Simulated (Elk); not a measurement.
## BaVO3: moments or none

Wanted: the moments of BaVO3 and the energy gained by spin polarisation.

Method: PBE with U = 4.10 eV, J = 0.90 eV on V d; all-electron APW+lo, Dirac cores, scalar-relativistic bands, in Elk 11.2.3 (patched build).

Report form: the programs' logs are mostly left out.

## 1. The structure

Symmetry: Pm-3m, No. 221, cubic system. Conventional cell: a = 3.982 Å, b = 3.982 Å, c = 3.982 Å, α = 90.00°, β = 90.00°, γ = 90.00°. Nearest to Ba lie 12 O at 2.82 Å. Nearest to V lie 6 O at 1.99 Å. Nearest to O lie 2 V at 1.99 Å and 4 Ba at 2.82 Å. Farther neighbours and most contacts between anions are not listed.

The cell comes from a database of computed structures and need not be the stable phase.

## 2. Start 1: ferro +

The parallel start comes first: it fits the smallest cell, keeps the most symmetry and shows whether parallel moments form. A Hubbard U of customary size acts on the open shell; it was not fitted to this crystal.

Moments are seeded by fields in the spheres (the last three columns under atoms), set against the wanted direction and reduced each loop.

elk.in reads:

```
tasks
  0
  33
  73

xctype
  20

rgkmax
  7.0

nempty
  12

swidth
  0.005

reducebf
  0.6

epsengy
  1e-05

maxscl
  100

lmaxi
  3

spinpol
  .true.

sppath
  './'

avec
  7.52580594543 0.00000000000 0.00000000000
  0.00000000000 7.52580594543 0.00000000000
  0.00000000000 0.00000000000 7.52580594543

atoms
  3
  'Ba.in'
  1
  0.0000000000 0.0000000000 0.0000000000   0.000000 0.000000 0.000000
  'V.in'
  1
  0.5000000000 0.5000000000 0.5000000000   0.000000 0.000000 -0.200000
  'O.in'
  3
  0.5000000000 0.0000000000 0.5000000000   0.000000 0.000000 0.000000
  0.0000000000 0.5000000000 0.5000000000   0.000000 0.000000 0.000000
  0.5000000000 0.5000000000 0.0000000000   0.000000 0.000000 0.000000

ngridk
  6 6 6

dft+u
  1 1
  2 2 0.150672 0.033074

plot3d
  0 0 0
  1 0 0
  0 1 0
  0 0 1
  20 20 20
```

Run with:

```
OMP_NUM_THREADS=4 elk
```

Wall time 3 min (4 threads of Arm Neoverse V2, shared host); peak memory 0.52 GiB.

Spin moment in the muffin-tin sphere by atom:

```
atom  spin moment in the muffin-tin sphere (μB)
 Ba1                                      -0.01
  V2                                       1.10
  O3                                      -0.07
  O4                                      -0.07
  O5                                      -0.07
```

This step gave:

```
density of states at the Fermi level : 1.654 states/eV/cell
moment between the spheres           : 0.1088 μB
magnetization                        : 0.9999 μB
final state                          : ferromagnetic
```

After 26 cycles the largest moment stands at 1.10 μB.

## 3. Run 2 (no spin polarisation)

A run without seeds gives the energy of the state without moments.

elk.in, as its differences from that of step 2:

```diff
@@ -2,4 +2,2 @@
   0
-  33
-  73
 
@@ -17,5 +15,2 @@
 
-reducebf
-  0.6
-
 epsengy
@@ -28,5 +23,2 @@
   3
-
-spinpol
-  .true.
 
@@ -47,3 +39,3 @@
   1
-  0.5000000000 0.5000000000 0.5000000000   0.000000 0.000000 -0.200000
+  0.5000000000 0.5000000000 0.5000000000   0.000000 0.000000 0.000000
   'O.in'
@@ -60,8 +52 @@
   2 2 0.150672 0.033074
-
-plot3d
-  0 0 0
-  1 0 0
-  0 1 0
-  0 0 1
-  20 20 20
```

Run with:

```
OMP_NUM_THREADS=4 elk
```

Elapsed: 52 s, on 4 threads; peak memory 0.4 GiB.

This step gave:

- density of states at the Fermi level: 2.047 states/eV/cell
- final state: non-magnetic (no spin polarisation)

It lies 268 meV a seeded atom over the first start.

## 4. The states side by side

These are free energies at a smearing of 0.136 eV, so its entropy term is in the differences. They are divided by the number of seeded atoms, so that cells of unlike size compare.

Orders:

```
               start    final state  typed order kept  energy over the lowest (meV a seeded atom)  largest sphere moment (μB)  net moment (μB a primitive cell)  DOS at the Fermi level (states/eV a primitive cell)  mesh matched  CPU time (s)
             ferro +  ferromagnetic               yes                                           0                       1.097                            0.9999                                                1.654           yes           644
no spin polarisation   non-magnetic                 -                                       267.8                           0                                 0                                                2.047           yes         194.1
```

## 5. The lowest state with spin–orbit coupling

Orbital moments arise only with spin–orbit coupling, and measured moments hold them.

The run goes on from the saved lowest state, with the moments along the z axis of the cell.

elk.in, as its differences from that of step 3:

```diff
@@ -1,3 +1,4 @@
 tasks
-  0
+  1
+  15
 
@@ -15,2 +16,5 @@
 
+reducebf
+  0.6
+
 epsengy
@@ -23,2 +27,11 @@
   3
+
+spinpol
+  .true.
+
+spinorb
+  .true.
+
+cmagz
+  .true.
 
@@ -39,3 +52,3 @@
   1
-  0.5000000000 0.5000000000 0.5000000000   0.000000 0.000000 0.000000
+  0.5000000000 0.5000000000 0.5000000000   0.000000 0.000000 -0.000200
   'O.in'
```

Run with:

```
OMP_NUM_THREADS=4 elk
```

Run time: 25 min. Hardware: 4 threads; peak memory 0.53 GiB; 1.5 h of CPU time.

Spin moment in the muffin-tin sphere by atom:

```
atom  spin moment in the muffin-tin sphere (μB)
 Ba1                                      -0.01
  V2                                       1.08
  O3                                      -0.06
  O4                                      -0.06
  O5                                      -0.05
```

This step gave:

- density of states at the Fermi level: 1.415 states/eV/cell
- moment between the spheres: 0.1027 μB
- magnetization: 0.9995 μB
- final state: ferromagnetic

Orbital moment <L> in the sphere by atom:

```
atom  x (μB)  y (μB)  z (μB)   size
 Ba1   0.000   0.000   0.001  0.001
  V2   0.000   0.000  -0.442  0.442
  O3   0.000   0.000  -0.004  0.004
  O4   0.000   0.000  -0.004  0.004
  O5   0.000   0.000  -0.025  0.025
```

## 6. Results

```
lower run                                                            : with moments
largest site moment                                                  : 1.10 μB
run without spin seeds, over the lowest                              : 268 meV a seeded atom
with spin–orbit coupling: largest spin moment and its orbital moment : 1.08 and -0.442 μB
```

**Reading.** The crystal holds moments, up to 1.10 μB, and gains 268 meV a seeded atom by them. Under a U a spinless open shell is left with part-filled orbitals, which the U penalises, so its energy is no clean measure of what the moments gain. The orbital moment is antiparallel to the spin, as Hund's third rule has it for a shell under half filled. No antiferromagnetic order was tried, so the session says nothing on how the moments order. With a GGA and lmaxo under 10 this build's totals carry angular errors that reach some ten meV an atom in oxides, so smaller differences are in doubt. Under a U a part-filled d shell can order its orbitals; no such lower state was searched for, and the cell's symmetry can forbid it.

[Logs and program files are shortened in this print: banners, set-up blocks, solver, clock and traceback lines can be left out without a mark of their own.]

[Logs are printed without paths, hosts, clocks, repeated set-up lines and the standing remarks that a program may print on its own settings, such as how far it seeks lower states.]

[Hosts, paths, dates, database ids (printed as entryN), source tags and the programs' standing remarks are cut or masked in the printed files.]

[Where a cell is said to come from a database of computed structures, the database is the Materials Project.]
